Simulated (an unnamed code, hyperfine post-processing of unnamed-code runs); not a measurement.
# Reading the 7Li spectrum of Li2MnF5

Calculated values: DFT, PBEsol+U, plane-wave PAW, default files (PAW set soft_2), collinear spin, scalar-relativistic (unnamed code), contact and point-dipole shifts scaled to 330 K with Θ = 0 K (a pure Curie law); spin-only moments, above the ordering temperature.

```cif
data_structure
_symmetry_space_group_name_H-M 'P 1'
_symmetry_Int_Tables_number 1
_cell_length_a 5.5858
_cell_length_b 5.5858
_cell_length_c 7.4080
_cell_angle_alpha 109.792
_cell_angle_beta 109.792
_cell_angle_gamma 52.580
_cell_volume 169.97
loop_
_atom_site_label
_atom_site_type_symbol
_atom_site_fract_x
_atom_site_fract_y
_atom_site_fract_z
_atom_site_occupancy
Mn1 Mn 0.00000 0.00000 0.50000 1
Mn2 Mn 0.00000 0.00000 0.00000 1
F3 F 0.39714 0.77634 0.45488 1
F4 F 0.22366 0.60286 0.04512 1
F5 F 0.60286 0.22366 0.54512 1
F6 F 0.77634 0.39714 0.95488 1
F7 F 0.02667 0.33062 0.64770 1
F8 F 0.66938 0.97333 0.85230 1
F9 F 0.97333 0.66938 0.35230 1
F10 F 0.33062 0.02667 0.14770 1
F11 F 0.21709 0.78291 0.75000 1
F12 F 0.78291 0.21709 0.25000 1
Li13 Li 0.64597 0.62800 0.74710 1
Li14 Li 0.37200 0.35403 0.75290 1
Li15 Li 0.35403 0.37200 0.25290 1
Li16 Li 0.62800 0.64597 0.24710 1
```

7Li MAS at 11.7 T (193.6 MHz), 40 kHz, 330 K; contact and dipolar shift alone, no orbital or quadrupolar part; lines under 1.5 % of the strongest are left out. Lines of the NMR spectrum (strongest = 100):

```csv
position (ppm),intensity
-537.6,3.4
-331.0,17
-124.4,44
82.2,94
288.8,89
495.4,100
702.0,43
908.6,16
1115.2,3.2
```

**Question.** Which lines are isotropic ones rather than spinning sidebands, and which Li atoms give them?

Sidebands are spaced by 207 ppm (the spinning rate over the resonance of 193.6 MHz). An isotropic line need not be the tallest: it is the area-weighted centre of its own family of sidebands, and the one that stays put when the rate is changed. Isotropic shifts: 289 ppm for atom 13 and the 3 atoms equivalent to it (5 Mn through links of 92 to 98° (3), 106° (1), 127 to 130° (2) and 141° (1)), reduced anisotropy -624 ppm.

Measured cost: 28 s on 4 threads of Arm Neoverse V2, shared host (unnamed code, SCF and fields at the nuclei, PBEsol+U, spin-polarised, Li2MnF5, 16 atoms, k-mesh 6×6×4, cutoff 420 eV).

[Logs are printed without paths, hosts, clocks, repeated set-up lines and the standing remarks that a program may print on its own settings, such as how far it seeks lower states.]

[Hosts, paths, dates, database ids (printed as entryN), source tags and the programs' standing remarks are cut or masked in the printed files.]
